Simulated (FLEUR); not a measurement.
# SrMn2P2: which magnetic order is lowest, part 3 of 3

Wanted: the moments of SrMn2P2 and the energy of each order that was tried.

FLEUR MaX-R8.1; LDA (VWN); all-electron FLAPW, Dirac cores, scalar-relativistic bands. The settings are cheaper than careful work needs.

So far. Step 3 (Start 2: antiferro +-): It lies 7.87 meV a seeded atom under the first start, and its largest moment is 2.42 μB against 1.87 μB. Step 4 (Start 3: no spin polarisation): It lies 146 meV a seeded atom over the first start.

**5. Another try**

An input with a fault is tried, to see how the program answers.

inp.xml reads:

```
<?xml version="1.0" encoding="UTF-8" standalone="no"?>
<fleurInput fleurInputVersion="0.39">
   <comment>
      SrMn2P2
   </comment>
   <calculationSetup>
      <cutoffs Kmax="4.4" Gmax="13.2" GmaxXC="13.2" numbands="0"/>
      <scfLoop itmax="60" minDistance="0.00002" maxIterBroyd="15" imix="straight" alpha="0.003" precondParam="0.5" spinf="2.0" sdNocoIR="T"/>
      <coreElectrons ctail="T" frcor="F" kcrel="0" coretail_lmax="0"/>
      <xcFunctional name="vwn" relativisticCorrections="F"/>
      <magnetism jspins="2"/>
      <soc l_soc="F" theta="0.0" phi="0.0" spav="F"/>
      <expertModes spex="0" secvar="F"/>
      <geometryOptimization l_f="F" forcealpha="1.0" forcemix="BFGS" epsdisp="0.00001" epsforce="0.00001"/>
      <ldaU l_linMix="F" mixParam="0.05" spinf="1.0"/>
   </calculationSetup>
   <cell>
      <bzIntegration valenceElectrons="50.0" mode="hist" fermiSmearingEnergy="0.00183747">
         <kPointListSelection listName="default-1"/>
         <xi:include xmlns:xi="http://www.w3.org/2001/XInclude" href="kpts.xml"> </xi:include>
      </bzIntegration>
      <xi:include xmlns:xi="http://www.w3.org/2001/XInclude" href="sym.xml"> </xi:include>
      <bulkLattice scale="1.0">
         <bravaisMatrix>
            <row-1>    7.2787079598246507     0.0000000000000000     0.0000000000000000</row-1>
            <row-2>   -3.6393539799028765     6.3035459999352748     0.0000000000000000</row-2>
            <row-3>    0.0000000000000000     0.0000000000000000    13.4657102631900738</row-3>
         </bravaisMatrix>
      </bulkLattice>
   </cell>
   <atomSpecies>
      <species name="Strontium (Sr)" element="Sr" atomicNumber="38">
         <mtSphere radius="2.8" gridPoints="925" logIncrement="0.014"/>
         <atomicCutoffs lmax="12" lnonsphr="8"/>
         <electronConfig flipSpins="F">
            <coreConfig>(1s1/2) (2s1/2) (2p1/2) (2p3/2) (3s1/2) (3p1/2) (3p3/2) (3d3/2) (3d5/2)</coreConfig>
            <valenceConfig>(4s1/2) (4p1/2) (4p3/2) (5s1/2)</valenceConfig>
         </electronConfig>
         <energyParameters s="5" p="5" d="4" f="4"/>
         <lo type="SCLO" l="0" n="4" eDeriv="0"/>
         <lo type="SCLO" l="1" n="4" eDeriv="0"/>
      </species>
      <species name="Manganese 3.500" element="Mn" atomicNumber="25">
         <mtSphere radius="2.53" gridPoints="837" logIncrement="0.015"/>
         <atomicCutoffs lmax="12" lnonsphr="8"/>
         <electronConfig flipSpins="F">
            <coreConfig>(1s1/2) (2s1/2) (2p1/2) (2p3/2)</coreConfig>
            <valenceConfig>(3s1/2) (3p1/2) (3p3/2) (4s1/2) (3d3/2) (3d5/2)</valenceConfig>
            <stateOccupation state="(3d3/2)" spinUp="1.25" spinDown="0.75"/>
            <stateOccupation state="(3d5/2)" spinUp="3.0" spinDown="0.0"/>
         </electronConfig>
         <energyParameters s="4" p="4" d="3" f="4"/>
         <lo type="SCLO" l="0" n="3" eDeriv="0"/>
         <lo type="SCLO" l="1" n="3" eDeriv="0"/>
      </species>
      <species name="Phosphorous (P)" element="P" atomicNumber="15">
         <mtSphere radius="1.65" gridPoints="547" logIncrement="0.021"/>
         <atomicCutoffs lmax="12" lnonsphr="8"/>
         <electronConfig flipSpins="F">
            <coreConfig>(1s1/2) (2s1/2) (2p1/2) (2p3/2)</coreConfig>
            <valenceConfig>(3s1/2) (3p1/2) (3p3/2)</valenceConfig>
            <stateOccupation state="(3p1/2)" spinUp="0.500000" spinDown="0.500000"/>
            <stateOccupation state="(3p3/2)" spinUp="1.000000" spinDown="1.000000"/>
         </electronConfig>
         <energyParameters s="3" p="3" d="3" f="4"/>
      </species>
   </atomSpecies>
   <atomGroups>
      <atomGroup species="Strontium (Sr)">
         <relPos label="                   1">.0000000000 .0000000000 .0000000000</relPos>
         <force calculate="T" relaxXYZ="TTT"/>
      </atomGroup>
      <atomGroup species="Manganese 3.500">
         <relPos label="                   2">-1.000/3.000 1.000/3.000 .3877740000</relPos>
         <relPos label="                   3">1.000/3.000 -1.000/3.000 -.3877740000</relPos>
         <force calculate="T" relaxXYZ="TTT"/>
      </atomGroup>
      <atomGroup species="Phosphorous (P)">
         <relPos label="                   4">-1.000/3.000 1.000/3.000 -.2940590000</relPos>
         <relPos label="                   5">1.000/3.000 -1.000/3.000 .2940590000</relPos>
         <force calculate="T" relaxXYZ="TTT"/>
      </atomGroup>
   </atomGroups>
   <output dos="F" band="F" slice="F">
      <bandDOS minEnergy="-.5*Htr" maxEnergy="0.5*Htr" sigma="0.015" storeEVData="T"/>
      <plotting iplot="0" polar="F">
         <plot TwoD="T" vec1="  1.0  0.0  0.0" vec2="  0.0  1.0  0.0" vec3="  0.0  0.0  1.0" zero="  0.0  0.0  0.0" file="plot"/>
      </plotting>
      <moessbauerParams electricFieldGradient="F" isomerShift="F" coreHyperfine="F" valenceHyperfine="F"/>
   </output>
</fleurInput>
```

crystal.txt reads:

```
SrMn2P2
&input film=F cartesian=F /
3.85172637721  0.00000000000  0.00000000000
-1.92586318860  3.33569289109  0.00000000000
0.00000000000  0.00000000000  7.12574700000
1.8897261246
1.0 1.0 1.0

5
38 0.00000000000  0.00000000000  0.00000000000
25 0.66666666667  0.33333333333  0.38777400000 : 3.500
25 0.33333333333  0.66666666667  0.61222600000 : 3.500
15 0.66666666667  0.33333333333  0.70594100000
15 0.33333333333  0.66666666667  0.29405900000

&kpt div1=6 div2=6 div3=6 gamma=T /
```

Started as:

```bash
OMP_NUM_THREADS=1 inpgen -f crystal.txt > inpgen.log  # inp.xml is then edited as shown
OMP_NUM_THREADS=1 mpirun -n 4 fleur_MPI > fleur.log
```

Output:

```text
[banner, memory and clock lines left out]
Welcome to FLEUR        (www.flapw.de)
      MaX-Release 8.1          (www.max-centre.eu)

 ========== k-point set info ==========
 Selected k-point list: default-1
 k-point list type: mesh
 0 x 0 x 0
 Number of k points: 36

 [... set-up left out ...]
 Iteration:     1   Distance:      13.85187579 me/bohr^3
 Iteration:     2   Distance:      13.82769983 me/bohr^3
 Iteration:     3   Distance:      13.80369969 me/bohr^3
 Iteration:     4   Distance:      13.77977158 me/bohr^3
 Iteration:     5   Distance:      13.75592179 me/bohr^3
 Iteration:     6   Distance:      13.73180851 me/bohr^3
 Iteration:     7   Distance:      13.70748994 me/bohr^3
 Iteration:     8   Distance:      13.68274950 me/bohr^3
[... lines left out ...]
[... 31 iterations left out ...]
[... lines left out ...]
 Iteration:    46   Distance:      12.74888228 me/bohr^3
 Iteration:    47   Distance:      12.73044352 me/bohr^3
 Iteration:    48   Distance:      12.71228902 me/bohr^3
 Iteration:    49   Distance:      12.69427911 me/bohr^3
 Iteration:    50   Distance:      12.67670208 me/bohr^3
 Iteration:    51   Distance:      12.65934584 me/bohr^3

--- out.xml (last complete iteration) ---
<iteration numberForCurrentRun="   50" overallNumber="   50">
         [... left out ...]
         <bandgap value="0.0067590556" units="eV"/>
         <sumValenceSingleParticleEnergies value="-29.0734232661" units="Htr"/>
         <FermiEnergy value="0.2640643804" units="Htr"/>
         [... left out ...]
         <magneticMomentsInMTSpheres units="muBohr">
            <globalMagMoment atomType="1" vec="0.00000   0.00000   0.00649"/>
            <globalMagMoment atomType="2" vec="0.00000   0.00000   2.57651"/>
            <globalMagMoment atomType="3" vec="0.00000   0.00000  -0.05439"/>
         </magneticMomentsInMTSpheres>
         [... left out ...]
         <totalEnergy value="    -6171.4642580282" units="Htr">
            <sumOfEigenvalues value="    -3586.6725533142">
               <coreElectrons value="-3557.5991300481"/>
               <valenceElectrons value="-29.0734232661"/>
            </sumOfEigenvalues>
         [... left out ...]
            <freeEnergy value="-6171.4652950657"/>
            <extrapolationTo0K value="-6171.4647765470"/>
         </totalEnergy>
         <densityConvergence units="me/bohr^3">
            <chargeDensity spin="1" distance="7.2345945304"/>
            <chargeDensity spin="2" distance="7.4095890418"/>
            <overallChargeDensity distance="7.3337548342"/>
            <spinDensity distance="12.6767020794"/>
         </densityConvergence>
      </iteration>
```

Elapsed: 4 min, on 4 MPI ranks of Intel Xeon 6975P-C (Granite Rapids), shared host; peak memory 0.48 GiB.

The run was cut off at its time limit.

The fault in the input: linear mixing far too weak.

After 51 cycles the density distance stands at 13 me/bohr³, falling at every cycle, but slowly.

Each cycle moves so little that the limit comes first; a mixer with history is the cure.

**6. Energies of the orders**

Free energies are divided by the number of seeded atoms.

Orders:

```csv
start,final state,typed order kept,energy over the lowest (meV a seeded atom),largest sphere moment (μB),net moment (μB a primitive cell),mesh matched,CPU time (s)
ferro ++,ferromagnetic,yes,7.87,1.874,3.599,yes,513.1
antiferro +-,antiferromagnetic,yes,0,2.418,0,yes,1051
no spin polarisation,non-magnetic,-,153.9,0,0,yes,200.1
```

**7. What came out**

| Item | Value |
| --- | --- |
| lowest state found | antiferromagnetic (typed antiferro +-) |
| largest site spin moment | 2.42 μB |
| next finished state | ferromagnetic, 7.87 meV a seeded atom higher |
| energy gained by spin polarisation | 154 meV a seeded atom |

The lowest state found is antiferromagnetic, reached from the start antiferro +-, with moments up to 2.42 μB. The next finished state costs 7.9 meV a seeded atom. Only 3 starts were tried; other patterns of signs, canted and longer-period orders were not.

[Logs and program files are shortened in this print: banners, set-up blocks, solver, clock and traceback lines can be left out without a mark of their own.]

[Logs are printed without paths, hosts, clocks, repeated set-up lines and the standing remarks that a program may print on its own settings, such as how far it seeks lower states.]

[Hosts, paths, dates, database ids (printed as entryN), source tags and the programs' standing remarks are cut or masked in the printed files.]

[Where a cell is said to come from a database of computed structures, the database is the Materials Project.]
